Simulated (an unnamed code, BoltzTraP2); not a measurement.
# Strain and the band edges of LiBr

Aim: how do the band edges of LiBr move and split under small strains? The cell was relaxed beforehand at this level; its volume lies 7.5 % under that of the starting entry.

Program: the unnamed code. Level of theory: DFT LDA, scalar-relativistic, plane waves, PAW. Results are calculated unless marked as measured.

**1. The structure**

Symmetry: P6_3mc, No. 186, hexagonal system. Conventional cell: a = 4.043 Å, b = 4.043 Å, c = 6.493 Å, α = 90.00°, β = 90.00°, γ = 120.00°. Nearest to Li lie 4 Br at 2.46 to 2.47 Å. Br has 4 Li at 2.46 to 2.47 Å nearest. Farther neighbours and most contacts between anions are not listed.

As a file:

```cif
data_structure
_symmetry_space_group_name_H-M 'P6_3mc'
_symmetry_Int_Tables_number 186
_cell_length_a 4.0426
_cell_length_b 4.0426
_cell_length_c 6.4930
_cell_angle_alpha 90.000
_cell_angle_beta 90.000
_cell_angle_gamma 120.000
_cell_volume 91.89
loop_
_atom_site_label
_atom_site_type_symbol
_atom_site_symmetry_multiplicity
_atom_site_Wyckoff_symbol
_atom_site_fract_x
_atom_site_fract_y
_atom_site_fract_z
_atom_site_occupancy
Li1 Li 2 b 0.66667 0.33333 0.87745 1
Br1 Br 2 b 0.66667 0.33333 0.49755 1
```

**2. Tight relaxation**

The runs that follow take small differences, which need a base closer to rest than an ordinary relaxation gives.

File input.yaml:

```yaml
crystal:
  lattice:
    - [4.0425753432, -2.819e-07, 0.0]
    - [-2.0212874275, 3.5009730849, 0.0]
    - [0.0, 0.0, 6.4929671756]
  atoms:
    - { symbol: Li, position: [0.6666666667, 0.3333333333, 0.8774457749] }
    - { symbol: Li, position: [0.3333333333, 0.6666666667, 0.3774457749] }
    - { symbol: Br, position: [0.6666666667, 0.3333333333, 0.4975522251] }
    - { symbol: Br, position: [0.3333333333, 0.6666666667, 0.9975522251] }
kpoints:
  mp_grid: { grid: [6, 6, 4] }
hamiltonian:
  xc: lda
scf:
  occupations: { method: fixed }
output:
  forces: true
  stress: true
  eigenvalues: true
relax:
  adjacent_minimum: "off"
  f_tol: 0.001
  max_steps: 60
  cell: { stress_tol: 0.01 }
```

On the command line:

```bash
> dft run input.yaml --threads 2 --pin off --max-ram 5120MiB --backend cpu --events-out ev --progress --plain --runs-dir out
```

Numbers of over 12 decimals in the logs are rounded to 6 here.

Log:

```text
Engine: dft, aarch64-unknown-linux-gnu
Pseudopotentials: kind: paw
Pseudopotential: Li, paw, valence charge 3, recommended cutoff 420 eV (normal), Li.paw
Pseudopotential: Br, paw, valence charge 7, recommended cutoff 420 eV (normal), Br.paw
Functional definition: SPW92
  exchange = slater_x
  correlation = pw_c
Crystal: 4 atoms, lattice volume = 91.895 Å³
Basis set: ecut = 420 eV, 1785 PW (Γ)
[...]
cell:  # Å, volume = 91.8996 Å³
    - [4.045909, -2.8211364169924153e-7, 0]
    - [-2.022954, 3.503860, 0]
    - [0, 0, 6.482625]
  atoms:
    - { symbol: Li, position: [0.666667, 0.333333, 0.877764] }
    - { symbol: Li, position: [0.333333, 0.666667, 0.377764] }
    - { symbol: Br, position: [0.666667, 0.333333, 0.497234] }
    - { symbol: Br, position: [0.333333, 0.666667, 0.997234] }
[key lines of the parts left out:]
SCF converged after 4 iterations
Free energy (F): -5797.234176 eV
Fermi energy:    0.613536 eV
P = ⅓ Tr σ = -0.0003 GPa (-0.003 kbar)
```

Run time: 5.2 s. Hardware: 2 threads of Arm Neoverse V2, shared host; peak memory 0.34 GiB; 9.6 s of CPU time.

Step by step:

```
step  energy less that of the first step (eV)  largest force component (eV/Å)  pressure (GPa)  volume (Å³)
   1                                   0.0000                          0.0010            0.00        91.89
   2                                   0.0000                          0.0009            0.00        91.90
   3                                   0.0000                          0.0002            0.00        91.90
  4*                                   0.0000                          0.0002            0.00        91.90
```

Relaxation steps marked * repeat the geometry before them on a plane-wave basis chosen anew for their cell, so energy and pressure can jump there.

The run keeps the 12 symmetry operations that it works with, so distortions that break them were not tested.

```
conventional cell, symmetrised  before  after  change
                         a (Å)   4.043  4.046  +0.1 %
                         b (Å)   4.043  4.046  +0.1 %
                         c (Å)   6.493  6.483  -0.2 %
              volume (Å³/atom)   22.97  22.97  +0.0 %
```

Final coordinates:

```xyz
4
Lattice="4.0459 0.0000 0.0000 -2.0230 3.5039 0.0000 0.0000 0.0000 6.4826" Properties=species:S:1:pos:R:3 pbc="T T T"
Li    2.0230    1.1680    5.6902
Li    0.0000    2.3359    2.4489
Br    2.0230    1.1680    3.2234
Br    0.0000    2.3359    6.4647
```

Numbers from this step:

```yaml
free_energy: -5797.2342 eV
pressure: -3.25e-4 GPa
energy_per_atom: -1449.3085 eV
volume_per_atom: 22.97 Å³
vbm_k: 0, 0, 0
cbm_k: 0, 0, 0
gap_on_the_ground_state_mesh: 4.815 eV
direct_gap_on_the_ground_state_mesh: 4.815 eV
```

The cell grew by 0.0 % in volume.

**3. Effective masses**

Central differences along 13 directions give the curvature at each extremum. Two step lengths are used, which the caption names.

File input.yaml:

```yaml
crystal:
  lattice:
    - [4.0459088759, -2.821e-07, 0.0]
    - [-2.0229541936, 3.503860009, 0.0]
    - [0.0, 0.0, 6.4826249548]
  atoms:
    - { symbol: Li, position: [0.6666666667, 0.3333333333, 0.8777635908] }
    - { symbol: Li, position: [0.3333333333, 0.6666666667, 0.3777635908] }
    - { symbol: Br, position: [0.6666666667, 0.3333333333, 0.4972344092] }
    - { symbol: Br, position: [0.3333333333, 0.6666666667, 0.9972344092] }
kpoints:
  mp_grid: { grid: [6, 6, 4] }
hamiltonian:
  xc: lda
scf:
  occupations: { method: gaussian, width: 0.01 }
  n_extra_bands: 10
output:
  eigenvalues: true
  eigenstates:
    kpoints:
      - [0.0, 0.0, 0.0]
      - [0.005151411, -0.002575705, 0.0]
      - [0.0, 0.004461253, 0.0]
      - [0.0, 0.0, 0.008253934]
      - [0.003642598, 0.001333284, 0.0]
      - [0.003642598, -0.004975881, 0.0]
      - [0.003642598, -0.001821299, 0.005836413]
      - [0.003642598, -0.001821299, -0.005836413]
      [... 98 more points cut here ...]
checkpoint:
  read: start.run
  write: ck
  compress: false
  write_wavefunctions: false
  write_every: 100000
```

Log:

```text
[...]
Crystal: 4 atoms, lattice volume = 91.900 Å³
Basis set: ecut = 420 eV, 1785 PW (Γ)
Bands: 20, of which v1, the nominal top of the filled ones, is band 10 counted from 1 (9 counted from 0)
Symmetry: 12 space group operations
[...]
k-points: 21 of 144 (time reversal used)
[...]
--- Band table (eV; the first three rows and the last of 21) ---
  k-point 0: bands = [... 6 lower, 0.1085, 0.5284, 0.5284, 0.6135, 5.4286, 7.4263, 9.0425, 9.0425, ... 6 higher]
  k-point 1: bands = [... 6 lower, 0.1669, 0.1669, 0.4637, 0.4637, 5.9306, 7.3056, 9.0716, 9.0716, ... 6 higher]
  k-point 2: bands = [... 6 lower, 0.3121, 0.3121, 0.3121, 0.3121, 6.8080, 6.8080, 9.3063, 9.3063, ... 6 higher]
  k-point 20: bands = [... 6 lower, -1.1666, -1.1666, 0.0783, 0.0783, 7.9256, 7.9256, 8.4069, 8.4069, ... 6 higher]
[key lines of the parts left out:]
SCF converged after 2 iterations
Free energy (F): -5797.234176 eV
Fermi energy:    3.021046 eV
```

Elapsed: 7.4 s, on 2 threads; peak memory 0.34 GiB.

Numbers from this step:

| Item | Value |
| --- | --- |
| gap | 4.815 eV |
| least direct gap at the extrema | 4.815 eV |

Principal masses from central differences at 0.008 and 0.03 1/Å; none where several bands meet, where no mass tensor could be fitted or where the gap at the point is too small for a parabola. Band extrema:

```
      band  point  k1  k2  k3  valleys in the zone  degeneracy  E - E_VBM (eV)  direct gap there (eV)  m1 (m_e)  m2 (m_e)  m3 (m_e)  DOS mass of one valley (m_e)  conductivity mass (m_e)  non-parabolicity (1/eV)
conduction      Γ   0   0   0                    1           1           4.815                  4.815     0.381     0.384     0.384                         0.383                    0.383                        -
   valence      Γ   0   0   0                    1           1               0                  4.815     0.389      3.22      3.22                          1.59                     0.94                        -
```

The refined gap is 4.815 eV, within a few meV of the value on the ground-state mesh.

**4. Strained cell: uniform, +0.5 %**

Uniform scaling of the cell gives the volume potentials and the stiffness against it.

The cell differs from the one that the last finished run ended in (a 4.046 → 4.066 Å, b 4.046 → 4.066 Å, c 6.483 → 6.515 Å).

File input.yaml:

```yaml
crystal:
  lattice:
    - [4.0661384203, -2.835e-07, 0.0]
    - [-2.0330689646, 3.521379309, 0.0]
    - [0.0, 0.0, 6.5150380795]
  atoms:
    - { symbol: Li, position: [0.6666666667, 0.3333333333, 0.8777635908] }
    - { symbol: Li, position: [0.3333333333, 0.6666666667, 0.3777635908] }
    - { symbol: Br, position: [0.6666666667, 0.3333333333, 0.4972344092] }
    - { symbol: Br, position: [0.3333333333, 0.6666666667, 0.9972344092] }
kpoints:
  mp_grid: { grid: [6, 6, 4] }
hamiltonian:
  xc: lda
scf:
  occupations: { method: gaussian, width: 0.01 }
  n_extra_bands: 7
output:
  forces: true
  stress: true
  eigenvalues: true
  eigenstates: { kpoints: [[0.0, 0.0, 0.0], [0.0, 0.0, 0.0]] }
  write_potential: true
  volumetric_format: npy
relax:
  adjacent_minimum: "off"
  f_tol: 0.002
  max_steps: 30
```

Log:

```text
[...]
--- Relaxed structure (2 steps of the walk, 2 accepted, 0 SCFs on fresh bases) ---
  F+E_penalty+E_count = -5797.23261986 eV   max|allowed force component| = 3.410e-4 eV/Å
  atoms:
    - { symbol: Li, position: [0.666667, 0.333333, 0.877764] }
    - { symbol: Li, position: [0.333333, 0.666667, 0.3777635908] }
    - { symbol: Br, position: [0.666667, 0.333333, 0.497234] }
    - { symbol: Br, position: [0.333333, 0.666667, 0.997234] }
[key lines of the parts left out:]
SCF converged after 2 iterations
Free energy (F): -5797.232620 eV
Fermi energy:    2.886022 eV
P = ⅓ Tr σ = -0.3530 GPa (-3.530 kbar)
```

Run time: 2.8 s. Hardware: 2 threads; peak memory 0.34 GiB; 5.3 s of CPU time.

Hardly anything moved in the relaxation; the energy changed by under 0.2 meV an atom.

From the run's Fermi level; bands 1 to 10 are filled. Levels at the listed points:

```
k1  k2  k3  band 8 (eV)  band 9 (eV)  band 10 (eV)  band 11 (eV)  band 12 (eV)  band 13 (eV)
 0   0   0        -2.47        -2.47        -2.387         2.387         4.391         6.034
 0   0   0        -2.47        -2.47        -2.387         2.387         4.391         6.034
```

The pressure is -0.35 GPa.

**5. Strained cell: uniform, -0.5 %**

The same strain reversed: the difference of the two runs gives the linear term.

The cell differs from the one that the last finished run ended in (a 4.066 → 4.026 Å, b 4.066 → 4.026 Å, c 6.515 → 6.450 Å).

Changes to input.yaml since step 4:

```diff
@@ -2,5 +2,5 @@
   lattice:
-    - [4.0661384203, -2.835e-07, 0.0]
-    - [-2.0330689646, 3.521379309, 0.0]
-    - [0.0, 0.0, 6.5150380795]
+    - [4.0256793315, -2.807e-07, 0.0]
+    - [-2.0128394227, 3.4863407089, 0.0]
+    - [0.0, 0.0, 6.45021183]
   atoms:
```

Log:

```text
[...]
Crystal: 4 atoms, lattice volume = 90.528 Å³
Basis set: ecut = 420 eV, 1785 PW (Γ)
Bands: 17, of which v1, the nominal top of the filled ones, is band 10 counted from 1 (9 counted from 0)
Symmetry: 12 space group operations
[...]
k-points: 21 of 144 (time reversal used)
[...]
--- Relaxed structure (2 steps of the walk, 2 accepted, 0 SCFs on fresh bases) ---
  F+E_penalty+E_count = -5797.23257659 eV   max|allowed force component| = 7.140e-4 eV/Å
  atoms:
    - { symbol: Li, position: [0.666667, 0.333333, 0.877764] }
    - { symbol: Li, position: [0.333333, 0.666667, 0.377764] }
    - { symbol: Br, position: [0.666667, 0.333333, 0.497234] }
    - { symbol: Br, position: [0.333333, 0.666667, 0.997234] }
[key lines of the parts left out:]
SCF converged after 2 iterations
Free energy (F): -5797.232577 eV
Fermi energy:    3.159383 eV
P = ⅓ Tr σ = 0.3780 GPa (3.780 kbar)
```

The job ended after 3.2 s (2 threads; peak memory 0.34 GiB; 5.7 s of CPU time).

No atom moved by 0.005 Å in the relaxation.

From the run's Fermi level; bands 1 to 10 are filled. Levels at the listed points:

```
k1  k2  k3  band 8 (eV)  band 9 (eV)  band 10 (eV)  band 11 (eV)  band 12 (eV)  band 13 (eV)
 0   0   0       -2.515       -2.515        -2.429         2.429         4.419         6.008
 0   0   0       -2.515       -2.515        -2.429         2.429         4.419         6.008
```

The pressure is 0.38 GPa.

**6. Strained cell: along x, +0.5 %**

A stretch along x gives the potentials and stresses for that axis.

The cell differs from the one that the last finished run ended in (a 4.026 → 4.066 Å, b 4.026 → 4.051 Å, c 6.450 → 6.483 Å).

Changes to input.yaml since step 5:

```diff
@@ -2,5 +2,5 @@
   lattice:
-    - [4.0256793315, -2.807e-07, 0.0]
-    - [-2.0128394227, 3.4863407089, 0.0]
-    - [0.0, 0.0, 6.45021183]
+    - [4.0661384203, -2.821e-07, 0.0]
+    - [-2.0330689646, 3.503860009, 0.0]
+    - [0.0, 0.0, 6.4826249548]
   atoms:
```

Log:

```text
[...]
--- Relaxed structure (3 steps of the walk, 3 accepted, 0 SCFs on fresh bases) ---
  F+E_penalty+E_count = -5797.23394168 eV   max|allowed force component| = 2.631e-4 eV/Å
  atoms:
    - { symbol: Li, position: [0.666845, 0.333689, 0.878068] }
    - { symbol: Li, position: [0.333155, 0.666311, 0.378068] }
    - { symbol: Br, position: [0.667252, 0.334504, 0.496930] }
    - { symbol: Br, position: [0.332748, 0.665496, 0.996930] }
[key lines of the parts left out:]
SCF converged after 4 iterations
Free energy (F): -5797.233942 eV
Fermi energy:    2.979882 eV
P = ⅓ Tr σ = -0.1213 GPa (-1.213 kbar)
```

Wall time 7.7 s (2 threads); peak memory 0.37 GiB; 15 s of CPU time.

Hardly anything moved in the relaxation; the energy changed by under 0.2 meV an atom.

From the run's Fermi level; bands 1 to 10 are filled. Levels at the listed points:

```
k1  k2  k3  band 8 (eV)  band 9 (eV)  band 10 (eV)  band 11 (eV)  band 12 (eV)  band 13 (eV)
 0   0   0       -2.501       -2.485        -2.397         2.397         4.394         5.989
 0   0   0       -2.501       -2.485        -2.397         2.397         4.394         5.989
```

**7. Strained cell: along x, -0.5 %**

The opposite sign, so that central differences cancel the even orders.

The cell differs from the one that the last finished run ended in (a 4.066 → 4.026 Å, b 4.051 → 4.041 Å, γ 120.1 → 119.9°).

Changes to input.yaml since step 6:

```diff
@@ -2,4 +2,4 @@
   lattice:
-    - [4.0661384203, -2.821e-07, 0.0]
-    - [-2.0330689646, 3.503860009, 0.0]
+    - [4.0256793315, -2.821e-07, 0.0]
+    - [-2.0128394227, 3.503860009, 0.0]
     - [0.0, 0.0, 6.4826249548]
```

Log:

```text
[...]
Crystal: 4 atoms, lattice volume = 91.440 Å³
Basis set: ecut = 420 eV, 1785 PW (Γ)
Bands: 17, of which v1, the nominal top of the filled ones, is band 10 counted from 1 (9 counted from 0)
Symmetry: 4 space group operations
[...]
k-points: 39 of 144 (time reversal used)
[...]
--- Relaxed structure (3 steps of the walk, 3 accepted, 0 SCFs on fresh bases) ---
  F+E_penalty+E_count = -5797.23394230 eV   max|allowed force component| = 2.496e-4 eV/Å
  atoms:
    - { symbol: Li, position: [0.666493, 0.332987, 0.877472] }
    - { symbol: Li, position: [0.333507, 0.667013, 0.377472] }
    - { symbol: Br, position: [0.666074, 0.332148, 0.497526] }
    - { symbol: Br, position: [0.333926, 0.667852, 0.997526] }
[key lines of the parts left out:]
SCF converged after 4 iterations
Free energy (F): -5797.233942 eV
Fermi energy:    3.062648 eV
P = ⅓ Tr σ = 0.1233 GPa (1.233 kbar)
```

Wall time 7.2 s (2 threads); peak memory 0.37 GiB.

No atom moved by 0.005 Å in the relaxation.

From the run's Fermi level; bands 1 to 10 are filled. Levels at the listed points:

```
k1  k2  k3  band 8 (eV)  band 9 (eV)  band 10 (eV)  band 11 (eV)  band 12 (eV)  band 13 (eV)
 0   0   0       -2.501       -2.484        -2.418         2.418         4.416         6.009
 0   0   0       -2.501       -2.484        -2.418         2.418         4.416         6.009
```

**8. Strained cell: along z, +0.5 %**

A stretch along z gives the potentials and stresses for that axis.

The cell differs from the one that the last finished run ended in (a 4.026 → 4.046 Å, c 6.483 → 6.515 Å; other edges change by under 0.2 %).

Changes to input.yaml since step 7:

```diff
@@ -2,5 +2,5 @@
   lattice:
-    - [4.0256793315, -2.821e-07, 0.0]
-    - [-2.0128394227, 3.503860009, 0.0]
-    - [0.0, 0.0, 6.4826249548]
+    - [4.0459088759, -2.821e-07, 0.0]
+    - [-2.0229541936, 3.503860009, 0.0]
+    - [0.0, 0.0, 6.5150380795]
   atoms:
```

Log:

```text
[...]
Crystal: 4 atoms, lattice volume = 92.359 Å³
Basis set: ecut = 420 eV, 1797 PW (Γ)
Bands: 17, of which v1, the nominal top of the filled ones, is band 10 counted from 1 (9 counted from 0)
Symmetry: 12 space group operations
[...]
k-points: 21 of 144 (time reversal used)
[...]
--- Relaxed structure (3 steps of the walk, 3 accepted, 0 SCFs on fresh bases) ---
  F+E_penalty+E_count = -5797.23394014 eV   max|allowed force component| = 9.893e-5 eV/Å
  atoms:
    - { symbol: Li, position: [0.666667, 0.333333, 0.877168] }
    - { symbol: Li, position: [0.333333, 0.666667, 0.377168] }
    - { symbol: Br, position: [0.666667, 0.333333, 0.497830] }
    - { symbol: Br, position: [0.333333, 0.666667, 0.997830] }
[key lines of the parts left out:]
SCF converged after 4 iterations
Free energy (F): -5797.233940 eV
Fermi energy:    2.967387 eV
P = ⅓ Tr σ = -0.1197 GPa (-1.197 kbar)
```

Run time: 4.2 s. Hardware: 2 threads; peak memory 0.34 GiB; 8 s of CPU time.

From the run's Fermi level; bands 1 to 10 are filled. Levels at the listed points:

```
k1  k2  k3  band 8 (eV)  band 9 (eV)  band 10 (eV)  band 11 (eV)  band 12 (eV)  band 13 (eV)
 0   0   0        -2.47        -2.47        -2.408         2.408         4.413         6.054
 0   0   0        -2.47        -2.47        -2.408         2.408         4.413         6.054
```

(Part 1 of 2 ends here.)

[Launcher and loader lines and one remark on files are left out of these logs.]

[Logs are printed without paths, hosts, clocks, repeated set-up lines and the standing remarks that a program may print on its own settings, such as how far it seeks lower states.]

[Hosts, paths, dates, database ids (printed as entryN), source tags and the programs' standing remarks are cut or masked in the printed files.]
